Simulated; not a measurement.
# The self-interstitial Si_i (6-fold void) in SiO2 (P3_221) at charge 0, part 2 of 2

How does the lattice of SiO2 (P3_221) respond to Si_i (6-fold void) at charge 0, and which states lie at the filling edge? The model is a cell of 72 host atoms with 1 Si put in.

Plane-wave PAW DFT, PBEsol; relaxation and single points of a defect supercell.

So far. Step 2 (Relaxation, PBEsol): Among the atoms that came to bonding distance: Si47–Si73 2.40 Å (from 2.85).

## Step 3: Levels and charges at this geometry

Level of this step: plane-wave PAW DFT, PBEsol; single point of a neutral defect supercell on the structure relaxed with PBEsol.

The relaxed structure is kept and the sampling changed to a 2×2×2 shifted mesh. This run also reports how far each state near the gap is spread.

The sampling is now a 2×2×2 shifted mesh.

Contents of q0.point/input.yaml:

```yaml
crystal:
  checkpoint: "../q0.relax.run"
  host: checkpoint
basis:
  ecutwfc: 420
  xc_grid: 2
hamiltonian:
  xc: pbesol
kpoints:
  mp_grid: { grid: [2, 2, 2], shift: [0.5, 0.5, 0.5] }
scf:
  occupations: { method: fermi_dirac, width: 0.01 }
  max_iter: 80
output:
  forces: true
  eigenvalues: true
  charged_corrections:
    epsilon: [2.49, 2.49, 2.52]
    static_epsilon: [4.62, 4.62, 4.85]
    defect_position: [0.462931, 0.173328, 0.405135]
  eigenstates: { localisation: true }
  populations: true
  band_densities: [{ bands: [v1, v1] }, { bands: [c1, c1] }]
  write_density: true
  write_potential: true
  volumetric_format: npy
checkpoint:
  read: "../q0.relax.run"
  write: "../q0.point.run"
  compress: false
  write_wavefunctions: false
  write_every: 100000
```

On the command line:

```bash
dft run input.yaml --threads 8 --pin off --max-ram 22609MiB --backend cpu --events-out ev --progress --plain --runs-dir out
```

Numbers of over 12 decimals in the logs are rounded to 6 here.

What it wrote:

```text
[...]
crystal.checkpoint: the structure is that of <dir>, a `relax` run, at its step 12: its result, under pbesol at a charge of 0 e; 73 atoms read, 0 with a starting moment; crystal.structure_sha256 for this input is
[...]
Crystal: 73 atoms, lattice volume = 922.944 Å³
Basis set: ecut = 420 eV, 18049 PW (Γ), exchange–correlation on 144×144×150 points (8 copies of the dense FFT grid, shifted against one another)
Bands: 267, of which v1, the nominal top of the filled ones, is band 194 counted from 1 (193 counted from 0)
Symmetry: 1 space group operations
[...]
k-points: 4 of 8 (time reversal used)
[...]
Stability of the state it starts from, as read at its close in the unpolarized treatment: not read negative (Ritz values of 1 − χ₀K, real part plus size of imaginary part, from 1.0 to 1.2, by its mixing steps under no symmetry)
[...]
iter 1 solved again at ethr=3.78e-7 eV; its pass at ethr=3.10e-3 eV (dr2=1.47e-3 eV) is discarded
[...]
SCF iter   5: F=-42534.651883 eV  HF=-42534.651883 eV  |F-HF|=2.96e-8  |Δ(HF+E_count)|=   1.79e-7  Δρ=3.28e-6  dr2=8.03e-8  ethr=2.58e-11  ⟨swp⟩=13.2  Hψ=7529  notcnv=0
SCF 1 converged in 5 iterations: F = -42534.651883 eV  dr2 = 8.03e-8
[...]
SCF converged after 5 iterations
Free energy (F): -42534.651883 eV
[...]
Internal energy: -42534.651883 eV  (E = F + TS)
E sigma→0 (E₀):  -42534.651883 eV
Fermi energy:    6.812699 eV
[...]
--- Forces (eV/Å), atoms counted from 1 ---
  atom   1  Si     0.00099438    -0.00639822     0.00482178
  atom   2  Si    -0.00142510    -0.00152777     0.00576822
  atom   3  Si    -0.00820552    -0.00358134    -0.01268495
  [... 3 atoms left out ...]
  atom   7  O     -0.00422562     0.00265682     0.00785552
  [... 1 atom left out ...]
  atom   9  O      0.00372675    -0.00031601    -0.02165990
  [... 1 atom left out ...]
  atom  11  Si    -0.00048404    -0.01598854     0.00347351
  [... 5 atoms left out ...]
  atom  17  O      0.00259733     0.00354991    -0.00446564
  [... 5 atoms left out ...]
  atom  23  O      0.01150701    -0.02456041     0.01600944
  [... 13 atoms left out ...]
  atom  37  Si    -0.01452948    -0.02296398     0.00893258
  [... 2 atoms left out ...]
  atom  40  O     -0.00340075     0.00933073     0.01239379
  [... 6 atoms left out ...]
  atom  47  Si    -0.00058480     0.00918037    -0.00149680
  [... 25 atoms left out ...]
  atom  73  Si    -0.01507120     0.00652388     0.00245527
  max |Σ_I F_I| component: 1.01e-4 eV/Å
--- Band table (eV) ---
[...]
[... further k-points left out ...]
--- Löwdin populations: 73 sites ---
  site symbol       q [e]
     0     Si      2.2318
     1     Si      2.2359
     2     Si      2.4814
  [... 3 atoms left out ...]
     6      O      6.7502
  [... 1 atom left out ...]
     8      O      6.7548
  [... 1 atom left out ...]
    10     Si      2.2637
  [... 5 atoms left out ...]
    16      O      6.6941
  [... 5 atoms left out ...]
    22      O      6.7795
  [... 13 atoms left out ...]
    36     Si      2.2661
  [... 2 atoms left out ...]
    39      O      6.6939
  [... 6 atoms left out ...]
    46     Si      2.4830
  [... 25 atoms left out ...]
    72     Si      3.5547
  spilling = 0.013776 (of n_electrons = 388.000000)
--- Band densities, each state counted as filled ---
  window                                       electrons  max residual (eV)  cut levels
  bands: [v1, v1]                               2.000000             2.9e-9           0
  bands: [c1, c1]                               2.000000             2.7e-4           0
```

Run time: 55 s. Hardware: 8 threads of Arm Neoverse V2, shared host; peak memory 4.4 GiB.

Under PBEsol at a 2×2×2 shifted mesh the largest force component on this structure is 0.02 eV/Å.

From eigenstates.tsv, first k-point; energies on the run's zero. The participation number counts the atoms that a state is spread over, of 73; bands count from 0.

```csv
spin,band,energy (eV),occupation,participation,largest share on,share
both,188,2.505,2.00,19.8,O22,0.14
both,189,2.555,2.00,24.5,O53,0.11
both,190,2.692,2.00,9.7,O53,0.23
both,191,2.749,2.00,9.4,O22,0.23
both,192,3.615,2.00,7.1,Si73,0.30
both,193,5.442,2.00,6.2,Si73,0.35
both,194,8.200,0.00,5.9,Si73,0.38
both,195,8.797,0.00,9.1,Si73,0.29
both,196,9.190,0.00,67.4,Si73,0.03
both,197,9.805,0.00,56.7,O27,0.03
both,198,9.911,0.00,49.0,Si73,0.04
```

Under PBEsol at the first k-point of a 2×2×2 shifted mesh, the highest filled state is spread over 6 of 73 atoms, and the lowest empty one, 2.76 eV above it, is spread over 6 of 73 atoms.

Löwdin populations of the atoms near the centre, and their excess over far atoms of the same element, which can also hold differences between inequivalent host sites (the log counts sites from 0):

```csv
atom,distance from the centre (Å),electrons,excess
Si73,0.35,3.555,1.317
O17,2.00,6.694,-0.079
O40,2.03,6.694,-0.079
Si3,2.05,2.481,0.244
O23,2.40,6.779,0.007
O9,2.55,6.755,-0.018
O7,2.66,6.750,-0.022
Si47,2.71,2.483,0.246
```

Smooth density of the highest filled band in the bc plane at fractional x = 0.463, through the centre, with atoms of O and Si within 0.45 Å of it.

Ten steps, logarithmic in the rise over the least value, from '_' (0.00 Å⁻³) to '@' (0.12 Å⁻³), each cell a mean:
```
________________________________________________________
________________________________________________________
________________________________________________________
________________________________________________________
________________________________________________________
________________________________________________________
________________________________________________________
______________..::..____________________________________
____________..::--::..__________________________________
______________--++==::__________________________________
__....::::::..--**++::__________________________________
....::::----::..::::..__________________________________
____..::====--::..______________________________________
__..==**######**==::____________________________________
..==**%%@@@@@@%%++--..__________________________________
::==##%%@@@@@@##++::____________________________________
..--++**######++::______________________________________
__....::::--::..__..____________________________________
______..::::..::::..____________________________________
______..::::....::..____________________________________
________________________________________________________
______......______::--..________________________________
________..______..::==::________________________________
____________________..__________________________________
```
Columns run along b (9.9 Å), rows up along c (10.9 Å). Atoms in or near the plane, at fractional coordinates: O at (0.32, 0.06), O at (0.27, 0.55), O at (0.79, 0.06), O at (0.79, 0.56), Si at (0.23, 0.15), Si at (0.24, 0.68), Si at (0.73, 0.17), Si at (0.73, 0.66), Si at (0.20, 0.42).

Smooth density of the lowest empty band in the bc plane at fractional x = 0.463, through the centre, with atoms of O and Si within 0.45 Å of it.

Values in Å⁻³, 13 rows by 16 columns, each cell a mean:
```
0.00 0.00 0.00 0.00 0.00 0.00 0.00 0.00 0.00 0.00 0.00 0.00 0.00 0.00 0.00 0.00
0.00 0.00 0.00 0.00 0.00 0.00 0.00 0.00 0.00 0.00 0.00 0.00 0.00 0.00 0.00 0.00
0.00 0.00 0.00 0.00 0.00 0.00 0.00 0.00 0.00 0.00 0.00 0.00 0.00 0.00 0.00 0.00
0.00 0.00 0.00 0.00 0.01 0.01 0.00 0.00 0.00 0.00 0.00 0.00 0.00 0.00 0.00 0.00
0.00 0.00 0.00 0.01 0.03 0.01 0.00 0.00 0.00 0.00 0.00 0.00 0.00 0.00 0.00 0.00
0.01 0.01 0.01 0.01 0.05 0.05 0.00 0.00 0.00 0.00 0.00 0.00 0.00 0.00 0.00 0.00
0.03 0.07 0.05 0.01 0.05 0.03 0.00 0.00 0.00 0.00 0.00 0.00 0.00 0.00 0.00 0.01
0.05 0.13 0.06 0.08 0.17 0.07 0.01 0.00 0.00 0.00 0.00 0.00 0.00 0.00 0.00 0.01
0.03 0.06 0.03 0.03 0.05 0.02 0.01 0.00 0.00 0.00 0.00 0.00 0.00 0.00 0.00 0.01
0.01 0.01 0.00 0.00 0.00 0.00 0.00 0.00 0.00 0.00 0.00 0.00 0.00 0.00 0.00 0.00
0.00 0.00 0.00 0.00 0.01 0.01 0.00 0.00 0.00 0.00 0.00 0.00 0.00 0.00 0.00 0.00
0.00 0.00 0.00 0.00 0.00 0.01 0.00 0.00 0.00 0.00 0.00 0.00 0.00 0.00 0.00 0.00
0.00 0.00 0.00 0.00 0.00 0.01 0.00 0.00 0.00 0.00 0.00 0.00 0.00 0.00 0.00 0.00
```
Columns run along b (9.9 Å), rows up along c (10.9 Å). Atoms in or near the plane, at fractional coordinates: O at (0.32, 0.06), O at (0.27, 0.55), O at (0.79, 0.06), O at (0.79, 0.56), Si at (0.23, 0.15), Si at (0.24, 0.68), Si at (0.73, 0.17), Si at (0.73, 0.66), Si at (0.20, 0.42).

Valence density in the bc plane at fractional x = 0.463, through the centre, with atoms of O and Si within 0.45 Å of it. It is the smooth field of the valence electrons, not physical close to the nuclei.

Ten steps, logarithmic in the rise over the least value, from '_' (0.0 e/Å³) to '@' (5.9 e/Å³), each cell a mean:
```
____________..::--==--::..______________..::----::..____
________________......______________________....________
________________________________________________________
______....____..::::::..__________________........______
__..::----::::::--==--::..____....::::::::::----::..____
..::==++++==----======::..____::--====------====::..____
..--==****++==--==----::____..::==++++==----==--::..____
__::--==++==------::....______::--==++==::------..______
__..::------==++++==::..______..::--------++++==--..____
______..::--++####**==::________..::::--++##%%##++--..__
______..::--**%%@@%%++::__________....--++##@@@@##==..__
____..::::==++##%%##==::______________..--**####++--..__
__..::------==++++==::..________________..--==--::..____
..::--==--------::....______________________....________
__::--======----::..____________________________________
__..::--======----::..__________________....::::..______
____..::------------::________....::::::::------::..____
____..::--------==--::______..::--====----======::..____
__..::--====------::..______..::==++++==--------::..____
__..::--====::------::..______::--==++--::------::______
__..::------::==++++==--..____..::------==++++++--::____
____..::----==**##%%%%++::______....::--++##%%%%**--..__
______....::==**%%@@@@**--..______....::++##@@@@##==..__
__________..::==**%%##++::____________..--++####++--..__
```
Columns run along b (9.9 Å), rows up along c (10.9 Å). Atoms in or near the plane, at fractional coordinates: O at (0.32, 0.06), O at (0.27, 0.55), O at (0.79, 0.06), O at (0.79, 0.56), Si at (0.23, 0.15), Si at (0.24, 0.68), Si at (0.73, 0.17), Si at (0.73, 0.66), Si at (0.20, 0.42).

## Step 4: Summary of results

| Item | Value |
| --- | --- |
| charge | 0 |
| total moment | none, the run has no spin polarisation |
| energy gained in the first finished relaxation of this state as set up | 6.38 eV, from the start as set up |
| largest displacement from the places given at the start | 0.44 Å |
| neighbours of Si73 | O 1.94, O 1.94, Si 2.40, Si 2.40, O 2.67, O 2.67 Å |
| highest filled state at the first k-point | spread over 6 of 73 atoms |
| lowest empty state at the first k-point | 2.76 eV above it, spread over 6 of 73 atoms |

**Reading.** At charge 0 the cell relaxes by 6.38 eV from its start (a figure that depends in part on that start) in its first finished relaxation; after the last one (PBEsol) atoms stand up to 0.44 Å from the places given at the start; at the first k-point the highest filled state is spread over 6 of 73 atoms and the lowest empty one lies 2.76 eV above it. The energy fell by 6.381 eV from the randomly displaced start; against the sites as typed, O9 ends farthest off, by 0.44 Å, once the mean shift is taken out. What this leaves open: PBEsol makes the gap too small and tends to spread out bound carriers.

[Logs are printed without paths, hosts, clocks, repeated set-up lines and the standing remarks that a program may print on its own settings, such as how far it seeks lower states.]

[Hosts, paths, dates, database ids (printed as entryN), source tags and the programs' standing remarks are cut or masked in the printed files.]

[A defect's name tells the site on which it was built; relaxed atoms can leave that site.]

[For some hosts the program warned that the k-mesh of the response run may be too coarse for force constants and the static dielectric constant; such warnings are not shown here.]
